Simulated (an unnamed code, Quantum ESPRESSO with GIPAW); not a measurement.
# Shieldings and field gradients in SeOF2, part 2 of 2

Aim: the magnetic shielding tensor of every site in SeOF2 and the field gradients at its nuclei.

Quantum ESPRESSO with GIPAW; PBEsol.

So far. Step 3 (Magnetic response): In this run the largest span is that of Se (site symmetry 1), with principal values -298.3, -92.0 and 877.4 ppm. On F(1) the most shielded direction lies 5° off its short bond to Se. On F(2) the most shielded direction lies 5° off its short bond to Se.

## 4. Quadrupolar couplings

Level of this step: DFT, PBEsol, plane-wave PAW, default files, scalar-relativistic, field gradients (unnamed code).

17O has a quadrupole moment, which couples to the field gradient and broadens the lines. The gradient is a property of the ground-state density and needs no response; it is taken from a second code that counts the whole PAW charge. C_Q = eQV_zz/h, with Q = -0.02558 barn for 17O.

This step: DFT, PBEsol, plane-wave PAW, default files (PAW set soft_2), scalar-relativistic, field gradients (unnamed code), on the same atoms.

input.yaml

```yaml
crystal:
  lattice:
    - [5.65, 0.0, 0.0]
    - [0.0, 7.46, 0.0]
    - [0.0, 0.0, 6.24]
  atoms:
    - { symbol: Se, position: [0.542683247, 0.8200485734, 0.2426840881] }
    - { symbol: Se, position: [0.457316753, 0.1799514266, 0.7426840881] }
    - { symbol: Se, position: [0.957316753, 0.8200485734, 0.7426840881] }
    - { symbol: Se, position: [0.042683247, 0.1799514266, 0.2426840881] }
    - { symbol: F, position: [0.3776474033, 0.7287744036, 0.0265634031] }
    - { symbol: F, position: [0.6223525967, 0.2712255964, 0.5265634031] }
    - { symbol: F, position: [0.1223525967, 0.7287744036, 0.5265634031] }
    - { symbol: F, position: [0.8776474033, 0.2712255964, 0.0265634031] }
    - { symbol: F, position: [0.6594482022, 0.6082811528, 0.3028059675] }
    - { symbol: F, position: [0.3405517978, 0.3917188472, 0.8028059675] }
    - { symbol: F, position: [0.8405517978, 0.6082811528, 0.8028059675] }
    - { symbol: F, position: [0.1594482022, 0.3917188472, 0.3028059675] }
    - { symbol: O, position: [0.7614727112, 0.911616672, 0.1099465413] }
    - { symbol: O, position: [0.2385272888, 0.088383328, 0.6099465413] }
    - { symbol: O, position: [0.7385272888, 0.911616672, 0.6099465413] }
    - { symbol: O, position: [0.2614727112, 0.088383328, 0.1099465413] }
kpoints:
  mp_grid: { grid: [3, 3, 3] }
scf:
  occupations: { method: fixed }
hamiltonian:
  xc: pbesol
  pseudopotentials: { kind: paw, frozen_core: stored }
output:
  forces: false
  stress: false
  efg: { quadrupole_moments_barn: { O: -0.02558 } }
```

Command:

```console
$ dft run input.yaml --threads 4 --pin off --max-ram 16384MiB --backend cpu --events-out ev --progress --plain --runs-dir out
```

What it wrote:

```text
[... set-up, SCF cycles and energies left out ...]
--- PAW observables at the nuclei: V_zz in 10²¹ V/m², potentials from the cell's mean, atoms counted from 1 ---
  atom   1  Se V_zz =   -38.484034   η = 0.2537   by run symmetry: allowed
  atom   2  Se V_zz =   -38.484034   η = 0.2537   by run symmetry: allowed
  atom   3  Se V_zz =   -38.484034   η = 0.2537   by run symmetry: allowed
  atom   4  Se V_zz =   -38.484034   η = 0.2537   by run symmetry: allowed
  atom   5  F  V_zz =   +20.851520   η = 0.0328   by run symmetry: allowed
  atom   6  F  V_zz =   +20.851520   η = 0.0328   by run symmetry: allowed
  atom   7  F  V_zz =   +20.851520   η = 0.0328   by run symmetry: allowed
  atom   8  F  V_zz =   +20.851520   η = 0.0328   by run symmetry: allowed
  atom   9  F  V_zz =   +21.203502   η = 0.0516   by run symmetry: allowed
  atom  10  F  V_zz =   +21.203502   η = 0.0516   by run symmetry: allowed
  atom  11  F  V_zz =   +21.203502   η = 0.0516   by run symmetry: allowed
  atom  12  F  V_zz =   +21.203502   η = 0.0516   by run symmetry: allowed
  atom  13  O  V_zz =   +12.511327   η = 0.1679   by run symmetry: allowed   C_q = -7.7385 MHz
  atom  14  O  V_zz =   +12.511327   η = 0.1679   by run symmetry: allowed   C_q = -7.7385 MHz
  atom  15  O  V_zz =   +12.511327   η = 0.1679   by run symmetry: allowed   C_q = -7.7385 MHz
  atom  16  O  V_zz =   +12.511327   η = 0.1679   by run symmetry: allowed   C_q = -7.7385 MHz
[the lines on potentials at the nuclei are left out]
```

The job ended after 4.5 s (4 threads of Arm Neoverse V1, shared host; peak memory 0.71 GiB; 17 s of CPU time).

Among nuclei of half-integer spin the second-order effect is largest for 17O on O (spin 5/2, C_Q -7.74 MHz): at 9.4 T it moves the centre of gravity of the MAS line by -123 ppm from δ_iso, and by a quarter of that at twice the field, by δ_Q = −(3/40)(C_Q/ν0)²(1 + η²/3)[I(I+1) − 3/4]/[I²(2I−1)²] × 10⁶ ppm with ν0 = 54.3 MHz.

## 5. From shieldings to shifts

Covalently bonded atoms count as neighbours within 1.18 times the sum of their radii. Otherwise a cation's neighbours lie within 1.2 times its shortest bond (1.3 for large cations, each anion's radius taken off where they differ), and an anion's are the cations that count it.

| site | atom no. | atoms in cell | surroundings | bonds (Å) | σ_iso (ppm) | C_Q (MHz) | η_Q |
| --- | --- | --- | --- | --- | --- | --- | --- |
| Se | 1 | 4 | SeF2O | 1.64 to 1.78 | 162.4 | - | - |
| F(1) | 5 | 4 | bound to Se | 1.775 | 71.0 | - | - |
| F(2) | 9 | 4 | bound to Se | 1.753 | 54.2 | - | - |
| O | 13 | 4 | bound to Se | 1.637 | -78.3 | -7.74 | 0.17 |

The 2 F sites spread over 16.9 ppm in shielding, from F(2) (least shielded) to F(1).

Simulated spectrum: 19F MAS at 40 kHz, 18.8 T (753.5 MHz), lines broadened by 2 ppm; the axis counts ppm from the isotropic position of F(1), as −Δσ; rigid lattice, with dipolar and J couplings left out. Lines over 1.5 % of the strongest (ppm: area): 229.2: 0.04, 212.4: 0.04, 176.1: 0.17, 159.3: 0.17, 123.1: 0.45, 106.2: 0.45, 70.0: 1.00, 53.1: 0.96, 16.9: 0.67, 0.0: 0.67, -36.2: 0.63, -53.1: 0.67, -89.3: 0.47, -106.2: 0.46, -142.4: 0.22, -159.3: 0.22, -195.5: 0.06, -212.4: 0.06. Spinning sidebands lie 53.1 ppm apart.

At this broadening the 2 isotropic lines are resolved; in a real sample the residual dipolar coupling among these abundant spins may hide that.

Simulated spectrum: 17O static powder, 9.4 T (54.3 MHz), central transition to second order, lines broadened by 16 ppm; the axis counts ppm from the isotropic position of O, as −Δσ; rigid lattice, with dipolar and J couplings and satellite transitions left out.

offset (ppm), intensity and a bar:
```
      373       0.00 
      343       0.00 
      312       0.01 
      282       0.20 ######
      253       0.64 ###################
      223       0.73 ######################
      195       0.98 #############################
      192       0.97 #############################
      164       0.66 ####################
      134       0.54 ################
      103       0.49 ###############
       75       0.44 #############
       45       0.41 ############
       14       0.40 ############
      -16       0.44 #############
      -44       0.51 ###############
      -75       0.51 ###############
     -105       0.52 ################
     -134       0.53 ################
     -164       0.54 ################
     -195       0.57 #################
     -223       0.60 ##################
     -253       0.67 ####################
     -284       0.76 #######################
     -309       0.97 #############################
     -314       0.95 #############################
     -342       0.83 #########################
     -373       0.92 ############################
     -385       1.00 ##############################
     -403       0.83 #########################
     -431       0.70 #####################
     -462       0.35 ##########
     -492       0.29 #########
     -521       0.06 ##
     -551       0.00 
     -582       0.00 
     -610       0.00
```

Most prominent maxima (ppm: height): 195: 0.98, -309: 0.97, -385: 1.00.

## 6. Summary of results

| Item | Value |
| --- | --- |
| 19F shielding without shape term | 54.2, 71.0 ppm |
| 17O shielding without shape term | -78.3 ppm |
| 17O size of C_Q | 7.74 MHz |
| 77Se shielding without shape term | 162.4 ppm |

In words: 19F has 2 sites, in the ratio 1:1: F(2) (bound to Se) at a shielding of 54.2 and F(1) (bound to Se) at a shielding of 71.0 ppm, shape term left out. A shift needs a reference, δ = σ_ref − σ, fixed on measured compounds; for 19F of this kind at this level too few were at hand, or they scattered too widely about a line, so none is given. No sound run at another cutoff or mesh is at hand, so convergence rests on the f-sum rule and on experience with these files. In PBE checks against another PAW code, field gradients made this way came out (cores as stored) 4 to 9 % larger on O (three silicas and corundum) and 6 % smaller on Al (corundum alone). This build of gipaw.x prints that it is not audited and that its numbers are no references by themselves. It also reports spline_ps as false although the input sets it; why was not traced. The field gradients use PAW files made for PBE.

[Banner, clock, file and message-heading lines were taken out of the pw.x and gipaw.x logs.]

[Logs are printed without paths, hosts, clocks, repeated set-up lines and the standing remarks that a program may print on its own settings, such as how far it seeks lower states.]

[Hosts, paths, dates, database ids (printed as entryN), source tags and the programs' standing remarks are cut or masked in the printed files.]

[Where no reference line passes its bar on scatter, no shift is given, so a measured shift of this compound may stand uncompared.]

[This study's Quantum ESPRESSO runs used a patched development version (8.0dev).]
